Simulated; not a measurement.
**The substitutional impurity Te_Br in Li6MgBr8 (Fm-3m) at charge 0**

Aim: the structure, spin and electronic states of Te_Br in Li6MgBr8 (Fm-3m) with charge 0. The model is a cell of 60 host atoms with 1 Br taken out and 1 Te put in.

Main program and level: unnamed code; plane-wave PAW DFT, PBEsol and r2SCAN; relaxation and single points of a defect supercell.

This is a report of a sequence of runs, with most program output left out.

## (1) Set-up

The cell holds 60 atoms: 24 Li, 4 Mg, 31 Br and 1 Te. Its edges and angles: a = 10.847 Å, b = 10.847 Å, c = 10.847 Å, α = 90.0°, β = 90.0°, γ = 90.0°. It derives from Li6MgBr8 (space group Fm-3m). Nearest the centre at fractional (0.250, 0.250, 0.750): Te33 at 0.00 Å, Li21 at 2.71 Å, Li13 at 2.71 Å, Li2 at 2.71 Å, Li17 at 2.71 Å, Li9 at 2.71 Å, Li7 at 2.71 Å, Br55 at 3.84 Å.

The host's dielectric constants go in as inputs: 3.52 for the electrons alone, 11.03 with the ions, from a response run on this crystal (DFPT, PBEsol) at that run's own cell.

The cell's shortest repeat is 10.8 Å.

The total moment is held at 1 μB.

## (2) Relaxation, PBEsol

Random displacements of about 0.05 Å break the site symmetry at the start, so that the relaxation can reach a distorted minimum if there is one. Forces are taken at one point at (¼, ¼, ¼). The electron count is odd, so at least one spin is unpaired; this run locks the moment at 1 μB.

Input file q0_M1.relax/input.yaml:

```yaml
crystal:
  lattice:
    - [10.84714592, 0.0, 0.0]
    - [0.0, 10.84714592, 0.0]
    - [0.0, 0.0, 10.84714592]
  atoms:
    - { symbol: Li, position: [0.25, 0.0, 0.25] }
    - { symbol: Li, position: [0.25, 0.5, 0.75] }
    - { symbol: Li, position: [0.75, 0.0, 0.75] }
    - { symbol: Li, position: [0.75, 0.5, 0.25] }
    - { symbol: Li, position: [0.0, 0.25, 0.25] }
    - { symbol: Li, position: [0.0, 0.75, 0.75] }
    - { symbol: Li, position: [0.5, 0.25, 0.75] }
    - { symbol: Li, position: [0.5, 0.75, 0.25] }
[... 48 atom lines left out ...]
    - { symbol: Br, position: [0.0, 0.25505176, 0.5] }
    - { symbol: Br, position: [0.0, 0.75505176, 0.0] }
    - { symbol: Br, position: [0.5, 0.25505176, 0.0] }
    - { symbol: Br, position: [0.5, 0.75505176, 0.5] }
  supercell: [1, 1, 1]
  defects: [{ substitution: { at: 32, symbol: Te } }]
basis:
  ecutwfc: 420
  xc_grid: 2
hamiltonian:
  xc: pbesol
kpoints:
  mp_grid: { grid: [1, 1, 1], shift: [0.25, 0.25, 0.25] }
magnetization:
  spin_polarized: true
  initial_magnetization: 1
  spin_locking: { lock_magnetization: hard }
scf:
  occupations: { method: fixed }
  max_iter: 100
output:
  forces: true
  charged_corrections: { epsilon: 3.52, static_epsilon: 11.03 }
relax:
  f_tol: 0.02
  max_steps: 80
  random_displacement: { amplitude: 0.05, seed: 7924 }
checkpoint:
  write: "../q0_M1.relax.run"
  compress: false
  write_wavefunctions: true
  write_every: 100000
```

Started as:

```sh
> dft run input.yaml --threads 4 --pin off --max-ram 7536MiB --backend cpu --events-out ev --progress --plain --runs-dir out
```

Wall time 2.9 min (4 threads of Arm Neoverse V2, shared host); peak memory 3.2 GiB.

Relaxation path:

| step | energy less that of the first step (eV) | largest force component (eV/Å) |
| --- | --- | --- |
| 1 | 0.0000 | 0.4783 |
| 2 | -0.3170 | 0.1245 |
| 3 | -0.3795 | 0.0928 |
| 4 | -0.3836 | 0.0752 |
| 5 | -0.3992 | 0.0211 |
| 6 | -0.4004 | 0.0134 |

The atoms that moved most (Å, from the sites as typed, ahead of the random displacement, the mean shift of all atoms taken out):

| atom | dx | dy | dz | length |
| --- | --- | --- | --- | --- |
| Li9 | -0.116 | -0.136 | -0.168 | 0.245 |
| Li17 | 0.165 | -0.110 | 0.094 | 0.219 |
| Li7 | 0.136 | 0.069 | 0.130 | 0.200 |
| Li21 | -0.134 | 0.053 | -0.112 | 0.182 |
| Li2 | 0.110 | 0.068 | -0.102 | 0.165 |
| Li13 | -0.083 | -0.090 | 0.060 | 0.137 |
| Br57 | -0.073 | 0.005 | -0.095 | 0.120 |
| Br59 | 0.094 | 0.009 | 0.067 | 0.116 |

The largest force component ends at 0.0134 eV/Å, within the tolerance of 0.02 eV/Å. The energy fell by 0.40 eV, counted from the randomly displaced start.

Neighbours of Te33 at the end:

| atom | distance (Å) |
| --- | --- |
| Li2 | 2.790 |
| Li13 | 2.798 |
| Li17 | 2.817 |
| Li21 | 2.823 |
| Li9 | 2.843 |
| Li7 | 2.844 |
| Br39 | 3.740 |
| Br37 | 3.746 |
| Br55 | 3.805 |

## (3) Levels and charges at this geometry

Defect states can disperse in a cell of this size, so the energy is taken again at a 2×2×2 shifted mesh, on the relaxed structure. This run also reports how far each state near the gap is spread, and the spin density at the nuclei.

The sampling is now a 2×2×2 shifted mesh.

Input file q0_M1.point/input.yaml:

```yaml
crystal:
  checkpoint: "../q0_M1.relax.run"
  host: checkpoint
basis:
  ecutwfc: 420
  xc_grid: 2
hamiltonian:
  xc: pbesol
kpoints:
  mp_grid: { grid: [2, 2, 2], shift: [0.5, 0.5, 0.5] }
magnetization:
  spin_polarized: true
  initial_magnetization: 1
  spin_locking: { lock_magnetization: hard }
scf:
  occupations: { method: fermi_dirac, width: 0.01 }
  max_iter: 100
output:
  forces: true
  eigenvalues: true
  charged_corrections:
    epsilon: 3.52
    static_epsilon: 11.03
    defect_position: [0.25, 0.25, 0.75]
  eigenstates: { localisation: true }
  populations: true
  efg: {}
  band_densities: [{ bands: [v1, v1] }, { bands: [c1, c1] }]
  write_density: true
  write_potential: true
  volumetric_format: npy
  elf: true
checkpoint:
  read: "../q0_M1.relax.run"
  write: "../q0_M1.point.run"
  compress: false
  write_wavefunctions: false
  write_every: 100000
```

Elapsed: 4.5 min, on 4 threads; peak memory 5.6 GiB.

Under PBEsol at a 2×2×2 shifted mesh the largest force component on this structure is 0.02 eV/Å.

From eigenstates.tsv, first k-point; energies on the run's zero. The participation number counts the atoms that a state is spread over, of 60; bands count from 0.

| spin | band | energy (eV) | occupation | participation | largest share on | share |
| --- | --- | --- | --- | --- | --- | --- |
| down | 166 | 2.313 | 1.00 | 22.4 | Br32 | 0.12 |
| down | 167 | 2.365 | 1.00 | 31.3 | Br34 | 0.05 |
| down | 168 | 2.409 | 1.00 | 30.9 | Br34 | 0.06 |
| down | 169 | 2.434 | 1.00 | 30.3 | Br35 | 0.06 |
| down | 170 | 3.515 | 1.00 | 3.2 | Te33 | 0.55 |
| down | 171 | 3.628 | 1.00 | 3.4 | Te33 | 0.53 |
| down | 172 | 3.933 | 0.00 | 3.0 | Te33 | 0.56 |
| down | 173 | 7.798 | 0.00 | 30.2 | Mg28 | 0.07 |
| down | 174 | 8.262 | 0.00 | 57.1 | Br31 | 0.02 |
| down | 175 | 8.445 | 0.00 | 54.2 | Mg28 | 0.04 |
| down | 176 | 8.690 | 0.00 | 13.1 | Mg27 | 0.23 |
| up | 167 | 2.361 | 1.00 | 31.3 | Br34 | 0.05 |
| up | 168 | 2.402 | 1.00 | 29.7 | Br34 | 0.07 |
| up | 169 | 2.430 | 1.00 | 30.2 | Br35 | 0.06 |
| up | 170 | 3.213 | 1.00 | 3.8 | Te33 | 0.49 |
| up | 171 | 3.327 | 1.00 | 3.3 | Te33 | 0.54 |
| up | 172 | 3.458 | 1.00 | 3.5 | Te33 | 0.52 |
| up | 173 | 7.795 | 0.00 | 30.4 | Mg28 | 0.07 |
| up | 174 | 8.256 | 0.00 | 57.3 | Li11 | 0.02 |
| up | 175 | 8.436 | 0.00 | 54.3 | Mg28 | 0.04 |
| up | 176 | 8.683 | 0.00 | 13.1 | Mg27 | 0.23 |
| up | 177 | 8.688 | 0.00 | 12.3 | Mg25 | 0.24 |

Under PBEsol at the first k-point of a 2×2×2 shifted mesh, the highest filled state is spin down, spread over 3 of 60 atoms, and the lowest empty one, 0.31 eV above it, is spin down, spread over 3 of 60 atoms.

Löwdin populations of the atoms near the centre, and their excess over far atoms of the same element, which can also hold differences between inequivalent host sites (the log counts sites from 0):

| atom | distance from the centre (Å) | electrons | excess |
| --- | --- | --- | --- |
| Te33 | 0.01 | 16.612 | - |
| Li2 | 2.78 | 2.401 | 0.005 |
| Li13 | 2.81 | 2.402 | 0.006 |
| Li21 | 2.82 | 2.402 | 0.006 |
| Li17 | 2.82 | 2.401 | 0.005 |
| Li9 | 2.83 | 2.401 | 0.005 |
| Li7 | 2.85 | 2.402 | 0.006 |
| Br37 | 3.74 | 7.534 | -0.020 |

The largest moments in the atoms' spheres: Te33 0.37, Br39 0.04, Br37 0.03, Br55 0.02, Br54 0.02, Br41 0.02 μB.

Contact couplings A = (2/3) μ0 ge μB gN μN ρs / (2S h), for each element's most abundant magnetic isotope:

| atom | isotope | distance from the centre (Å) | contact spin density (e/Å³) | A (MHz) |
| --- | --- | --- | --- | --- |
| Te33 | 125Te | 0.01 | -1.10 | 232.8 |
| Br37 | 79Br | 3.74 | 0.382 | 63.7 |
| Br39 | 79Br | 3.74 | 0.359 | 59.8 |
| Br54 | 79Br | 3.79 | 0.217 | 36.2 |
| Br55 | 79Br | 3.82 | 0.191 | 31.8 |
| Br42 | 79Br | 3.82 | 0.173 | 28.8 |
| Br41 | 79Br | 3.83 | 0.144 | 23.9 |
| Br35 | 79Br | 7.66 | 0.0345 | 5.8 |
| Br57 | 79Br | 3.95 | -0.0288 | -4.8 |
| Br59 | 79Br | 3.96 | -0.0286 | -4.8 |

Spin density in the ac plane at fractional y = 0.250, through the centre, with atoms of Li and Br and Te within 0.45 Å of it.

Values in units of 1e-2 e/Å³, 13 rows by 16 columns, each cell a mean:
```
 1.5  0.8  0.1  0.5  0.4  0.0  0.0  0.0  0.0  0.0  0.0  0.0  0.0  0.0  0.1  0.1
 0.2  0.3  2.6  5.3  2.2 -0.1 -0.1  0.0  0.0  0.0  0.0  0.0  0.0  0.0  0.0  0.1
 0.2  1.8  8.4  8.7  1.7  1.3  1.1  0.2  0.0  0.0  0.0  0.0  0.0  0.0  0.0  0.0
 0.2  1.2  3.4  1.5  4.1  9.5  3.4  0.5  0.0  0.0  0.0  0.0  0.0  0.0  0.0  0.1
 0.0  0.0 -0.2  1.0  6.5  5.7  1.3  0.1  0.0  0.0  0.0  0.0  0.0  0.0  0.0  0.0
 0.0  0.0  0.0  0.4  1.1  0.6  0.2  1.4  0.5  0.0  0.0  0.0  0.0  0.0  0.0  0.0
 0.0  0.0  0.0  0.0  0.1  0.0  0.4  0.7  0.9  0.8  0.2  0.0  0.0  0.0  0.0  0.0
 0.0  0.0  0.0  0.0  0.0  0.0  0.0  0.1  1.0  0.6  0.1  0.0  0.0  0.0  0.0  0.0
 0.0  0.0  0.0  0.0  0.0  0.0  0.0  0.1  0.1  0.1  0.0  0.1  0.0  0.0  0.0  0.0
 0.0  0.0  0.0  0.0  0.0  0.0  0.0  0.0  0.0  0.0  0.0  0.1  0.0  0.1  0.0  0.0
 0.0  0.0  0.0  0.0  0.0  0.0  0.0  0.0  0.0  0.0  0.0  0.0  0.1  0.1  0.0  0.1
 0.3  0.0  0.0  0.0  0.0  0.0  0.0  0.0  0.0  0.0  0.0  0.0  0.0  0.1  0.3  0.6
 0.3  0.4  0.0  0.0  0.1  0.0  0.0  0.0  0.0  0.0  0.0  0.0  0.0  0.1  0.6  1.5
```
Columns run along a (10.8 Å), rows up along c (10.8 Å). Atoms in or near the plane, at fractional coordinates: Li at (0.00, 0.24), Li at (0.51, 0.76), Li at (0.99, 0.74), Li at (0.50, 0.25), Li at (0.27, 0.01), Li at (0.75, 0.50), Li at (0.24, 0.49), Li at (0.76, 0.00), Br at (0.25, 0.25), Br at (0.75, 0.75), Te at (0.25, 0.75), Br at (0.75, 0.25), Br at (0.01, 0.99), Br at (0.49, 0.51) and more.

Valence density in the ac plane at fractional y = 0.250, through the centre, with atoms of Li and Br and Te within 0.45 Å of it. It is the smooth field of the valence electrons, not physical close to the nuclei.

Ten steps, logarithmic in the rise over the least value, from '0' (0 e/Å³) to '9' (14 e/Å³), each cell a mean:
```
344210045201244444210266101244
443100000000123432100000000134
221000111100011211000011000012
000001233210000000001233210000
100013577531003540013444421001
620124899732005871024423431036
730124798631003540024434431037
200012455321000000012344320002
000001222110011110001122100000
221000010000123331000000000122
442100121001344443100132001244
343201675001343244200586101343
343201675001344443100475001343
442100121000234432100010001244
221000111000011110000011000122
000001233210000000001233210000
200013444421003420013444421001
840024423431027850024423431027
740024434431015630024434431026
100012444320000000012344320001
000001122100001110001122100000
321000000000123332100000000012
443200045200244444210143000234
244210278501344234310487301344
```
Columns run along a (10.8 Å), rows up along c (10.8 Å). Atoms in or near the plane, at fractional coordinates: Li at (0.00, 0.24), Li at (0.51, 0.76), Li at (0.99, 0.74), Li at (0.50, 0.25), Li at (0.27, 0.01), Li at (0.75, 0.50), Li at (0.24, 0.49), Li at (0.76, 0.00), Br at (0.25, 0.25), Br at (0.75, 0.75), Te at (0.25, 0.75), Br at (0.75, 0.25), Br at (0.01, 0.99), Br at (0.49, 0.51) and more.

ELF in the ac plane at fractional y = 0.250, through the centre, with atoms of Li and Br and Te within 0.45 Å of it. It is the smooth field of the valence electrons, not physical close to the nuclei.

Ten even steps from '0' (0.17 × 1e-1) to '9' (9.87 × 1e-1), each cell a mean:
```
038850046204885258850277105883
788620111101578888620000003788
875212567631146775101455310368
321135556774100100036888751013
001455322467302640278756885100
811664100257406981388400786128
921675200356302640378512786139
101476544554100000157888873001
321147776531135652014777631123
874113444212578887300122101478
788510010015885578720131015887
058720796027860048830699027861
068720796026873368730486027861
788510010003788887410000014787
875102444310257764102455311478
321036888751011110036888741023
200268866885103410378756875101
950488301687119960488400787119
940478512786105730378512886117
100158888873000000157888874000
432014777630135653014677631024
886300111101578887410121101478
688730045104786468740033004787
038850299505882018860499306882
```
Columns run along a (10.8 Å), rows up along c (10.8 Å). Atoms in or near the plane, at fractional coordinates: Li at (0.00, 0.24), Li at (0.51, 0.76), Li at (0.99, 0.74), Li at (0.50, 0.25), Li at (0.27, 0.01), Li at (0.75, 0.50), Li at (0.24, 0.49), Li at (0.76, 0.00), Br at (0.25, 0.25), Br at (0.75, 0.75), Te at (0.25, 0.75), Br at (0.75, 0.25), Br at (0.01, 0.99), Br at (0.49, 0.51) and more.

## (4) Single point on the relaxed structure, r2SCAN

r2SCAN on the same structure is run to see how far the result rests on the functional, though not on the errors that semilocal functionals share; the sampling changes too, to one point at (¼, ¼, ¼), so differences hold both changes.

The sampling is now one point at (¼, ¼, ¼).

Input file q0_M1.r2scan/input.yaml:

```yaml
crystal:
  checkpoint: "../q0_M1.relax.run"
  host: checkpoint
basis:
  ecutwfc: 500
  xc_grid: 2
hamiltonian:
  xc: r2scan
kpoints:
  mp_grid: { grid: [1, 1, 1], shift: [0.25, 0.25, 0.25] }
magnetization:
  spin_polarized: true
  initial_magnetization: 1
  spin_locking: { lock_magnetization: hard }
scf:
  occupations: { method: fermi_dirac, width: 0.01 }
  max_iter: 100
output:
  forces: true
  eigenvalues: true
  charged_corrections:
    epsilon: 3.52
    static_epsilon: 11.03
    defect_position: [0.25, 0.25, 0.75]
checkpoint:
  write: "../q0_M1.r2scan.run"
  compress: false
  write_wavefunctions: false
  write_every: 100000
```

Elapsed: 2.1 min, on 4 threads; peak memory 4.2 GiB; 6.3 min of CPU time.

Under r2SCAN at one point at (¼, ¼, ¼) the largest force component on this structure is 0.03 eV/Å. Filled and empty levels lie 0.76 eV apart, against 0.30 eV under PBEsol at the same k-points.

The largest moments in the atoms' spheres: Te33 0.40, Br39 0.03, Br37 0.03, Br55 0.02, Br54 0.02, Br41 0.01 μB.

## (5) What came out

| Property | Result |
| --- | --- |
| charge | 0 |
| total moment | 1.00 μB, locked in the input |
| energy gained in the first finished relaxation of this state as set up | 0.40 eV, from the randomly displaced start |
| largest displacement from the ideal sites (PBEsol) | 0.25 Å |
| neighbours of Te33 (PBEsol) | Li 2.79, Li 2.80, Li 2.82, Li 2.82, Li 2.84, Li 2.84 Å |
| move of Te33 off its site | 0.01 Å |
| highest filled state at the first k-point | spin down, spread over 3 of 60 atoms |
| lowest empty state at the first k-point | 0.31 eV above it, spin down, spread over 3 of 60 atoms |
| largest contact hyperfine coupling | 233 MHz (125Te, Te33) |

What this shows: At charge 0 the cell relaxes by 0.40 eV from its start (a figure that depends in part on that start) in its first finished relaxation; after the last one (PBEsol) atoms stand up to 0.25 Å from the ideal sites; at the first k-point the highest filled state is spread over 3 of 60 atoms and the lowest empty one lies 0.31 eV above it. place-levels (PBEsol) holds charge 0 at 1 μB, and puts (0/−1) at 1.63 eV above the valence top, with a gap of 4.68 eV. The energy fell by 0.400 eV from the randomly displaced start; against the sites as typed, Li9 ends farthest off, by 0.25 Å, once the mean shift is taken out. Keep in mind: PBEsol makes the gap too small and tends to spread out bound carriers; spin–orbit coupling, which can matter with heavy atoms, is left out.

[Logs are printed without paths, hosts, clocks, repeated set-up lines and the standing remarks that a program may print on its own settings, such as how far it seeks lower states.]

[Hosts, paths, dates, database ids (printed as entryN), source tags and the programs' standing remarks are cut or masked in the printed files.]

[A defect's name tells the site on which it was built; relaxed atoms can leave that site.]

[For some hosts the program warned that the k-mesh of the response run may be too coarse for force constants and the static dielectric constant; such warnings are not shown here.]
